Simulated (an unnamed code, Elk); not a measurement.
# InF (model structure): optical spectrum from first principles

Aim: the dielectric function of InF (model structure), and the optical constants that follow from it. The structure is a model built here, which may or may not match a known phase. It was built so: All Cl replaced by F in the Cmcm structure of InCl. The cell is first relaxed with the unnamed code.

Method: DFT, PBE, all-electron APW+lo, Dirac cores, scalar-relativistic bands, independent-particle optical response without local fields, in Elk 11.2.3 (patched build).

**1. Set-up**

The structure is orthorhombic, space group Cmcm (No. 63). Conventional cell: a = 3.609 Å, b = 10.188 Å, c = 3.698 Å, α = 90.00°, β = 90.00°, γ = 90.00°. Nearest to In lie 1 F at 2.35 Å. Nearest to F lie 1 In at 2.35 Å. All Cl replaced by F in the Cmcm structure of InCl. Farther neighbours and most contacts between anions are not listed.

**2. Relaxation**

Spectra hang on bond lengths, so the cell is first brought to its minimum.

This step: DFT, PBE, plane-wave PAW, default files, scalar-relativistic, relaxation (unnamed code).

Input file input.yaml:

```yaml
crystal:
  lattice:
    - [1.80434108, -5.09386909, 0.0]
    - [1.80434108, 5.09386909, 0.0]
    - [0.0, 0.0, 3.69777554]
  atoms:
    - { symbol: In, position: [0.60969874, 0.39030126, 0.25] }
    - { symbol: In, position: [0.39030126, 0.60969874, 0.75] }
    - { symbol: F, position: [0.1595731, 0.8404269, 0.75] }
    - { symbol: F, position: [0.8404269, 0.1595731, 0.25] }
kpoints:
  mp_grid: { grid: [7, 7, 6] }
scf:
  occupations: { method: fermi_dirac, width: 0.05 }
hamiltonian:
  xc: pbe
output:
  forces: true
  stress: true
relax:
  f_tol: 0.02
  max_steps: 50
  cell: {}
```

Run with:

```sh
dft run input.yaml --threads 4 --pin off --max-ram 8192MiB --backend cpu --events-out ev --progress --plain --runs-dir out
```

Numbers of over 12 decimals in the logs are rounded to 6 here.

The program printed:

```text
Engine: dft, aarch64-unknown-linux-gnu
Pseudopotentials: kind: paw
Pseudopotential: In, paw, valence charge 13, recommended cutoff 420 eV (normal), In.paw
Pseudopotential: F, paw, valence charge 7, recommended cutoff 420 eV (normal), F.paw
Functional definition: PBE
  parameter kappa = 0.804
  parameter beta = 0.066725
  exchange = pbe_x(kappa = kappa, mu = beta*pi^2/3)
  correlation = pbe_c(beta = beta)
Crystal: 4 atoms, lattice volume = 67.973 Å³
Basis set: ecut = 420 eV, 1319 PW (Γ), exchange–correlation on 80×80×50 points (8 copies of the dense FFT grid, shifted against one another)
Bands: 24, of which v1, the nominal top of the filled ones, is band 20 counted from 1 (19 counted from 0)
Symmetry: 8 space group operations
Space group: Cmcm (ITA 63), of the structure as read, at distance tolerance 4.1e-5 Å
k-points: 64 of 294
Non-local potential: In, projectors of the file, l = 0: 2, l = 1: 2, l = 2: 2, l = 3: 2
Non-local potential: F, projectors of the file, l = 0: 2, l = 1: 2, l = 2: 1
PAW form: soft (Blöchl's): semilocal exchange-correlation on the pseudo side does not see the compensation charge
PAW one-centre angular grid: In, 590 points (default); XC on 64 Gauss nodes
PAW one-centre angular grid: F, 110 points (default); XC on 64 Gauss nodes
Initial density: superposition of atomic densities (neutral atoms: chi_scale 0, normalization atom), corrected by the library's trained network
Initial wavefunctions: pseudopotential atomic-orbital guess
Functional: x = pbe(κ = 0.804, μ = 0.219515), c = pbe(β = 0.066725)
SCF iter   1: F=—  HF=-12812.701874 eV  |F-HF|=—  |Δ(HF+E_count)|=         —  Δρ=3.62e-3  dr2=9.37e-3  ethr=1.77e-3  ⟨swp⟩=6.0  Hψ=6587  notcnv=0
preconditioner: auto → none  [insulator: Δε(μ)=0.135 eV  Ē_g=15.221 eV  σ=0.050 eV  W_gap=0.53  n_scr=14 (ndim 8)  ℏωp=28.5 eV  f_vac=0.002  D(μ)=0.45/eV (n_scr^D=0)  ε∞_Penn≈4.5]
SCF iter   2: F=—  HF=-12812.700655 eV  |F-HF|=—  |Δ(HF+E_count)|=   1.22e-3  Δρ=1.22e-3  dr2=1.23e-3  ethr=2.34e-5  ⟨swp⟩=2.0  Hψ=3443  notcnv=0
SCF iter   3: F=—  HF=-12812.700648 eV  |F-HF|=—  |Δ(HF+E_count)|=   6.14e-6  Δρ=5.97e-4  dr2=2.09e-4  ethr=3.07e-6  ⟨swp⟩=2.0  Hψ=2689  notcnv=0
SCF iter   4: F=—  HF=-12812.700721 eV  |F-HF|=—  |Δ(HF+E_count)|=   7.28e-5  Δρ=2.45e-4  dr2=3.01e-5  ethr=5.22e-7  ⟨swp⟩=2.6  Hψ=2452  notcnv=0
SCF iter   5: F=—  HF=-12812.700775 eV  |F-HF|=—  |Δ(HF+E_count)|=   5.33e-5  Δρ=4.83e-5  dr2=9.23e-7  ethr=7.52e-8  ⟨swp⟩=2.0  Hψ=2049  notcnv=0
SCF iter   6: F=-12812.700776 eV  HF=-12812.700776 eV  |F-HF|=1.36e-8  |Δ(HF+E_count)|=   1.43e-6  Δρ=4.81e-6  dr2=1.05e-8  ethr=2.50e-10  ⟨swp⟩=5.0  Hψ=6057  notcnv=0
SCF 1 converged in 6 iterations: F = -12812.700776 eV  dr2 = 1.05e-8
  greatest PAW one-centre occupation: 0.985 electrons in one spin orbital (limit 2), on the In atom at site 1 (counted from 0), in its partial waves of l = 2
relax step   1: F+E_penalty+E_count = -12812.70077598 eV  Δ(F+E_penalty+E_count) = +0.000e0 eV  max|allowed force component| = 7.023e-1 eV/Å  Δτ_max = 0.0000 Å  P = +9.864 GPa  Ω = 67.973 Å³  (6 SCF iters, dr2 threshold 1.00e-7 eV, accepted)
Crystal: 4 atoms, lattice volume = 75.302 Å³
Basis set: ecut = 420 eV, 1463 PW (Γ), exchange–correlation on 80×80×50 points (8 copies of the dense FFT grid, shifted against one another)
Initial density: handed on by an earlier stage of this run
Initial wavefunctions: those handed on with the density
iter 1 solved again at ethr=1.48e-3 eV; its pass at ethr=3.10e-3 eV (dr2=5.92e-1 eV) is discarded
SCF iter   1: F=—  HF=-12813.239670 eV  |F-HF|=—  |Δ(HF+E_count)|=         —  Δρ=1.95e-2  dr2=5.91e-1  ethr=1.48e-3  ⟨swp⟩=1.0  Hψ=9641  notcnv=0
preconditioner: auto → Resta (q_TF=auto, 2.455 Å⁻¹)  ε∞=4.3  [insulator: Δε(μ)=0.439 eV  Ē_g=14.960 eV  σ=0.050 eV  W_gap=0.97  n_scr=22 (ndim 8)  ℏωp=27.1 eV  f_vac=0.014  D(μ)=0.01/eV (n_scr^D=0)  ε∞_Penn≈4.3]
SCF iter   2: F=—  HF=-12813.098699 eV  |F-HF|=—  |Δ(HF+E_count)|=   1.41e-1  Δρ=9.36e-3  dr2=5.87e-2  ethr=1.48e-3  ⟨swp⟩=3.0  Hψ=3077  notcnv=0
SCF iter   3: F=—  HF=-12813.083214 eV  |F-HF|=—  |Δ(HF+E_count)|=   1.55e-2  Δρ=2.93e-3  dr2=1.37e-2  ethr=1.47e-4  ⟨swp⟩=3.0  Hψ=3584  notcnv=0
SCF iter   4: F=—  HF=-12813.079783 eV  |F-HF|=—  |Δ(HF+E_count)|=   3.43e-3  Δρ=1.29e-3  dr2=1.15e-3  ethr=3.44e-5  ⟨swp⟩=2.9  Hψ=2795  notcnv=0
SCF iter   5: F=—  HF=-12813.079638 eV  |F-HF|=—  |Δ(HF+E_count)|=   1.46e-4  Δρ=2.45e-4  dr2=3.46e-5  ethr=2.88e-6  ⟨swp⟩=3.0  Hψ=2816  notcnv=0
SCF iter   6: F=—  HF=-12813.079664 eV  |F-HF|=—  |Δ(HF+E_count)|=   2.68e-5  Δρ=4.13e-5  dr2=1.17e-6  ethr=8.66e-8  ⟨swp⟩=3.0  Hψ=2724  notcnv=0
SCF iter   7: F=-12813.079666 eV  HF=-12813.079666 eV  |F-HF|=5.49e-8  |Δ(HF+E_count)|=   1.28e-6  Δρ=8.19e-6  dr2=5.51e-8  ethr=1.00e-9  ⟨swp⟩=4.7  Hψ=4919  notcnv=0
SCF 2 converged in 7 iterations: F = -12813.079666 eV  dr2 = 5.51e-8
relax step   2: F+E_penalty+E_count = -12813.07966563 eV  Δ(F+E_penalty+E_count) = -3.789e-1 eV  max|allowed force component| = 1.353e-1 eV/Å  Δτ_max = 0.0852 Å  P = +3.636 GPa  Ω = 75.302 Å³  energy of the carried Pulay correction = -1.721e-2 eV  (7 SCF iters, dr2 threshold 4.00e-7 eV, accepted)
Crystal: 4 atoms, lattice volume = 80.053 Å³
Basis set: ecut = 420 eV, 1557 PW (Γ), exchange–correlation on 80×80×50 points (8 copies of the dense FFT grid, shifted against one another)
iter 1 solved again at ethr=3.23e-4 eV; its pass at ethr=3.10e-3 eV (dr2=1.29e-1 eV) is discarded
SCF iter   1: F=—  HF=-12813.227566 eV  |F-HF|=—  |Δ(HF+E_count)|=         —  Δρ=1.58e-2  dr2=1.30e-1  ethr=3.23e-4  ⟨swp⟩=1.0  Hψ=9184  notcnv=0
preconditioner: auto → Resta (q_TF=auto, 2.430 Å⁻¹)  ε∞=4.2  [insulator: Δε(μ)=0.408 eV  Ē_g=14.663 eV  σ=0.050 eV  W_gap=0.97  n_scr=26 (ndim 8)  ℏωp=26.2 eV  f_vac=0.030  D(μ)=0.02/eV (n_scr^D=0)  ε∞_Penn≈4.2]
SCF iter   2: F=—  HF=-12813.184240 eV  |F-HF|=—  |Δ(HF+E_count)|=   4.33e-2  Δρ=7.47e-3  dr2=2.67e-2  ethr=3.23e-4  ⟨swp⟩=2.0  Hψ=2252  notcnv=0
SCF iter   3: F=—  HF=-12813.174472 eV  |F-HF|=—  |Δ(HF+E_count)|=   9.77e-3  Δρ=2.96e-3  dr2=5.81e-3  ethr=6.68e-5  ⟨swp⟩=2.0  Hψ=3005  notcnv=0
SCF iter   4: F=—  HF=-12813.173087 eV  |F-HF|=—  |Δ(HF+E_count)|=   1.39e-3  Δρ=8.47e-4  dr2=3.32e-4  ethr=1.45e-5  ⟨swp⟩=2.0  Hψ=2755  notcnv=0
SCF iter   5: F=—  HF=-12813.173007 eV  |F-HF|=—  |Δ(HF+E_count)|=   8.01e-5  Δρ=1.37e-4  dr2=2.03e-5  ethr=8.30e-7  ⟨swp⟩=2.1  Hψ=2105  notcnv=0
SCF iter   6: F=—  HF=-12813.173011 eV  |F-HF|=—  |Δ(HF+E_count)|=   3.81e-6  Δρ=4.71e-5  dr2=2.24e-6  ethr=5.08e-8  ⟨swp⟩=3.0  Hψ=2686  notcnv=0
[...]
relax step  16: F+E_penalty+E_count = -12813.36512469 eV  Δ(F+E_penalty+E_count) = -1.386e-4 eV  max|allowed force component| = 4.075e-4 eV/Å  Δτ_max = 0.0026 Å  P = +0.016 GPa  Ω = 87.983 Å³  energy of the carried Pulay correction = -2.515e-2 eV  (5 SCF iters, dr2 threshold 6.04e-8 eV, accepted)
relax step  17: F+E_penalty+E_count = -12813.40920017 eV  Δ(F+E_penalty+E_count) = -4.408e-2 eV  max|allowed force component| = 3.914e-3 eV/Å  Δτ_max = 0.0000 Å  P = +0.349 GPa  Ω = 87.983 Å³  stress off target by 1.06e0 GPa  SCF on the basis re-selected at this cell (its energy is not comparable with the rows above)  (8 SCF iters)
relax step  18: F+E_penalty+E_count = -12813.41820473 eV  Δ(F+E_penalty+E_count) = -9.005e-3 eV  max|allowed force component| = 8.480e-3 eV/Å  Δτ_max = 0.0208 Å  P = +0.208 GPa  Ω = 89.321 Å³  energy of the carried Pulay correction = -2.630e-3 eV  (6 SCF iters, dr2 threshold 4.00e-7 eV, accepted)
relax step  19: F+E_penalty+E_count = -12813.41864785 eV  Δ(F+E_penalty+E_count) = -4.431e-4 eV  max|allowed force component| = 9.042e-3 eV/Å  Δτ_max = 0.0292 Å  P = +0.042 GPa  Ω = 91.215 Å³  energy of the carried Pulay correction = -7.008e-3 eV  (6 SCF iters, dr2 threshold 4.00e-7 eV, accepted)
relax step  20: F+E_penalty+E_count = -12813.41872206 eV  Δ(F+E_penalty+E_count) = -7.422e-5 eV  max|allowed force component| = 1.216e-3 eV/Å  Δτ_max = 0.0036 Å  P = +0.004 GPa  Ω = 91.230 Å³  energy of the carried Pulay correction = -7.063e-3 eV  (6 SCF iters, dr2 threshold 1.82e-8 eV, accepted)
relax step  21: F+E_penalty+E_count = -12813.43112243 eV  Δ(F+E_penalty+E_count) = -1.240e-2 eV  max|allowed force component| = 3.492e-3 eV/Å  Δτ_max = 0.0000 Å  P = +0.106 GPa  Ω = 91.230 Å³  stress off target by 3.63e-1 GPa  SCF on the basis re-selected at this cell (its energy is not comparable with the rows above)  (7 SCF iters)
relax step  22: F+E_penalty+E_count = -12813.42995743 eV  Δ(F+E_penalty+E_count) = +1.165e-3 eV  max|allowed force component| = 8.327e-3 eV/Å  Δτ_max = 0.0273 Å  P = +0.010 GPa  Ω = 93.269 Å³  energy of the carried Pulay correction = -4.082e-3 eV  (6 SCF iters, dr2 threshold 3.29e-7 eV, accepted)
relax step  23: F+E_penalty+E_count = -12813.42991050 eV  Δ(F+E_penalty+E_count) = +4.693e-5 eV  max|allowed force component| = 5.930e-2 eV/Å  Δτ_max = 0.0105 Å  P = -0.173 GPa  Ω = 93.041 Å³  energy of the carried Pulay correction = -3.584e-3 eV  (9 SCF iters, rejected (line search))
relax step  24: F+E_penalty+E_count = -12813.43020372 eV  Δ(F+E_penalty+E_count) = -2.463e-4 eV  max|allowed force component| = 9.487e-4 eV/Å  Δτ_max = 0.0021 Å  P = -0.009 GPa  Ω = 93.183 Å³  energy of the carried Pulay correction = -3.895e-3 eV  (9 SCF iters, accepted)
relax step  25: F+E_penalty+E_count = -12813.43066209 eV  Δ(F+E_penalty+E_count) = -4.584e-4 eV  max|allowed force component| = 3.845e-4 eV/Å  Δτ_max = 0.0027 Å  P = +0.001 GPa  Ω = 92.986 Å³  energy of the carried Pulay correction = -3.469e-3 eV  (8 SCF iters, accepted)
relax step  26: F+E_penalty+E_count = -12813.43505055 eV  Δ(F+E_penalty+E_count) = -4.388e-3 eV  max|allowed force component| = 1.251e-3 eV/Å  Δτ_max = 0.0000 Å  P = +0.028 GPa  Ω = 92.986 Å³  stress off target by 1.21e-1 GPa  SCF on the basis re-selected at this cell (its energy is not comparable with the rows above)  (6 SCF iters)
relax step  27: F+E_penalty+E_count = -12813.43470853 eV  Δ(F+E_penalty+E_count) = +3.420e-4 eV  max|allowed force component| = 2.670e-3 eV/Å  Δτ_max = 0.0066 Å  P = +0.027 GPa  Ω = 93.403 Å³  energy of the carried Pulay correction = -7.520e-4 eV  (6 SCF iters, dr2 threshold 3.64e-8 eV, accepted)
relax step  28: F+E_penalty+E_count = -12813.43445808 eV  Δ(F+E_penalty+E_count) = +2.505e-4 eV  max|allowed force component| = 2.517e-3 eV/Å  Δτ_max = 0.0014 Å  P = +0.014 GPa  Ω = 93.545 Å³  energy of the carried Pulay correction = -1.025e-3 eV  (8 SCF iters, accepted)
iter 1 solved again at ethr=5.27e-8 eV; its pass at ethr=3.10e-3 eV (dr2=2.11e-5 eV) is discarded
SCF iter   1: F=—  HF=-12813.435479 eV  |F-HF|=—  |Δ(HF+E_count)|=         —  Δρ=7.59e-5  dr2=6.82e-7  ethr=5.27e-8  ⟨swp⟩=3.4  Hψ=11007  notcnv=0
preconditioner: auto → Resta (q_TF=auto, 2.368 Å⁻¹)  ε∞=3.8  [insulator: Δε(μ)=1.695 eV  Ē_g=14.569 eV  σ=0.050 eV  W_gap=1.00  n_scr=18 (ndim 8)  ℏωp=24.3 eV  f_vac=0.107  D(μ)=0.00/eV (n_scr^D=0)  ε∞_Penn≈3.8]
SCF iter   2: F=—  HF=-12813.435623 eV  |F-HF|=—  |Δ(HF+E_count)|=   1.44e-4  Δρ=3.66e-5  dr2=1.86e-7  ethr=1.70e-9  ⟨swp⟩=2.0  Hψ=2816  notcnv=0
SCF iter   3: F=—  HF=-12813.435630 eV  |F-HF|=—  |Δ(HF+E_count)|=   6.91e-6  Δρ=1.31e-5  dr2=3.54e-8  ethr=4.65e-10  ⟨swp⟩=2.0  Hψ=2072  notcnv=0
SCF iter   4: F=—  HF=-12813.435631 eV  |F-HF|=—  |Δ(HF+E_count)|=   5.64e-7  Δρ=1.22e-6  dr2=6.58e-10  ethr=8.86e-11  ⟨swp⟩=2.0  Hψ=2816  notcnv=0
SCF iter   5: F=—  HF=-12813.435631 eV  |F-HF|=—  |Δ(HF+E_count)|=  4.67e-10  Δρ=3.28e-7  dr2=5.14e-11  ethr=1.64e-12  ⟨swp⟩=2.0  Hψ=2816  notcnv=0
SCF iter   6: F=-12813.435631 eV  HF=-12813.435631 eV  |F-HF|=7.28e-12  |Δ(HF+E_count)|=  6.18e-11  Δρ=9.59e-8  dr2=7.94e-12  ethr=1.00e-12  ⟨swp⟩=4.0  Hψ=4864  notcnv=0
SCF 29 converged in 6 iterations: F = -12813.435631 eV  dr2 = 7.94e-12
relax step  29: F+E_penalty+E_count = -12813.43563064 eV  Δ(F+E_penalty+E_count) = -1.173e-3 eV  max|allowed force component| = 2.811e-3 eV/Å  Δτ_max = 0.0000 Å  P = +0.020 GPa  Ω = 93.545 Å³  stress off target by 3.32e-2 GPa  SCF on the basis re-selected at this cell (its energy is not comparable with the rows above)  (6 SCF iters)
basis re-selected at this cell: Δ(F+E_penalty+E_count) = -1.173e-3 eV, ΔP = +0.006 GPa vs the last step (what re-selecting the basis moved, of the pressure what is left beyond the Pulay correction that the steps carried, after the strain that the cell walked since its last selection, with what the two solves' SCF thresholds leave and, on support functions, any second-order correction that the steps lacked; it is no m [...]
SCF converged after 6 iterations
Free energy (F): -12813.435631 eV
Harris-Foulkes:  -12813.435631 eV  (|F-HF|=7.28e-12)
Internal energy: -12813.435631 eV  (E = F + TS)
E sigma→0 (E₀):  -12813.435631 eV
Fermi energy:    5.417034 eV
--- Per-component energies (eV) ---
  E_band       = -226.945407
  E_kinetic    = 889.321885
  E_local      = -4311.733371  (includes V_loc(G=0)·N_el)
  E_nonlocal   = 879.179127
  E_hartree    = 1720.577102
  E_xc         = -591.240840
  E_vxc        = -403.171600  (∫ρ·V_xc dr)
  E_paw        = -8700.193001  (= ΣΔE_a)
  E_vpaw       = -721.699686  (= ΣTr[D̂ρ^β])
  E_aug_tail   = 0.004127  (compensation charges beyond the density's cutoff)
  E_ewald      = -2699.350661
  E_smearing   = -0.000000  (= −TS)
  E_closure    = 0.000000  (closes the sum)
  Σ components = -12813.435631   (vs F -12813.435631, Δ=0.00e0)
--- Forces (eV/Å), atoms counted from 1 ---
  atom   1  In     0.00000000    -0.00202978     0.00000000
  atom   2  In     0.00000000     0.00202978     0.00000000
  atom   3  F      0.00000000    -0.00281132     0.00000000
  atom   4  F      0.00000000     0.00281132     0.00000000
  max |Σ_I F_I| component: 4.34e-19 eV/Å
--- Stress (GPa, compression-positive) ---
        0.026686       0.000000       0.000000
        0.000000       0.033227       0.000000
        0.000000       0.000000       0.000055
  P = ⅓ Tr σ = 0.0200 GPa (0.200 kbar)
--- Relaxed structure (24 steps of the walk, 22 accepted, 5 SCFs on fresh bases) ---
  F+E_penalty+E_count = -12813.43563064 eV   max|allowed force component| = 2.811e-3 eV/Å   (the final SCF, on the basis selected at the relaxed cell)
  cell:  # Å, volume = 93.5445 Å³
    - [1.845075, -6.815883, 0.0]
    - [1.845075, 6.815883, 0.0]
    - [0.0, 0.0, 3.719224]
  atoms:
    - { symbol: In, position: [0.635489, 0.364511, 0.25] }
    - { symbol: In, position: [0.364511, 0.635489, 0.750000] }
    - { symbol: F, position: [0.194252, 0.805748, 0.750000] }
    - { symbol: F, position: [0.805748, 0.194252, 0.25] }
```

Wall time 40 s (4 threads of Arm Neoverse V2, shared host); peak memory 0.48 GiB.

Relaxation path (22 of 29):

```csv
step,energy less that of the first step (eV),largest force component (eV/Å),pressure (GPa),volume (Å³)
1,0.0000,0.7023,9.86,67.97
2,-0.3789,0.1353,3.64,75.30
4,-0.4863,0.0823,-0.48,81.42
5,-0.4908,0.0375,-0.07,80.84
6,-0.4920,0.0065,-0.12,80.64
8,-0.4937,0.0091,0.02,80.11
9,-0.4938,0.0062,0.01,80.06
10*,-0.6068,0.0138,1.98,80.06
12,-0.6644,0.1680,0.92,86.21
13,-0.6133,0.4001,-1.37,89.89
14,-0.6636,0.0397,0.17,87.93
16,-0.6643,0.0004,0.02,87.98
17*,-0.7084,0.0039,0.35,87.98
18,-0.7174,0.0085,0.21,89.32
20,-0.7179,0.0012,0.00,91.23
21*,-0.7303,0.0035,0.11,91.23
22,-0.7292,0.0083,0.01,93.27
24,-0.7294,0.0009,-0.01,93.18
25,-0.7299,0.0004,0.00,92.99
26*,-0.7343,0.0013,0.03,92.99
28,-0.7337,0.0025,0.01,93.54
29*,-0.7349,0.0028,0.02,93.54
```

Relaxation steps marked * repeat the geometry before them on a plane-wave basis chosen anew for their cell, so energy and pressure can jump there. Other such steps can lie between the rows shown. Relaxation steps 13, 23 were tried and not accepted.

The run keeps the 8 symmetry operations that it works with, so distortions that break them were not tested.

```csv
cell as run,before,after,change
a (Å),5.404,7.061,+30.7 %
b (Å),5.404,7.061,+30.7 %
c (Å),3.698,3.719,+0.6 %
γ (°),140.99,149.71,+6.2 %
volume (Å³/atom),16.99,23.39,+37.6 %
```

The atoms that moved most (Å, as changes of fractional coordinates times the final cell):

```csv
atom,dx,dy,dz,length
F4,0.000,0.473,0.000,0.473
F3,0.000,-0.473,0.000,0.473
In2,0.000,0.352,0.000,0.352
In1,0.000,-0.352,0.000,0.352
```

The relaxed structure:

```xyz
4
Lattice="1.8451 -6.8159 0.0000 1.8451 6.8159 0.0000 0.0000 0.0000 3.7192" Properties=species:S:1:pos:R:3 pbc="T T T"
In    1.8451   -1.8470    0.9298
In    1.8451    1.8470    2.7894
F     1.8451    4.1679    2.7894
F     1.8451   -4.1679    0.9298
```

The relaxation ends with a largest force component of 0.0028 eV/Å and a pressure of 0.02 GPa.

[end of part 1 of 2]

[Machine, clock and banner lines and Python warnings are left out of the logs.]

[Logs are printed without paths, hosts, clocks, repeated set-up lines and the standing remarks that a program may print on its own settings, such as how far it seeks lower states.]

[Hosts, paths, dates, database ids (printed as entryN), source tags and the programs' standing remarks are cut or masked in the printed files.]
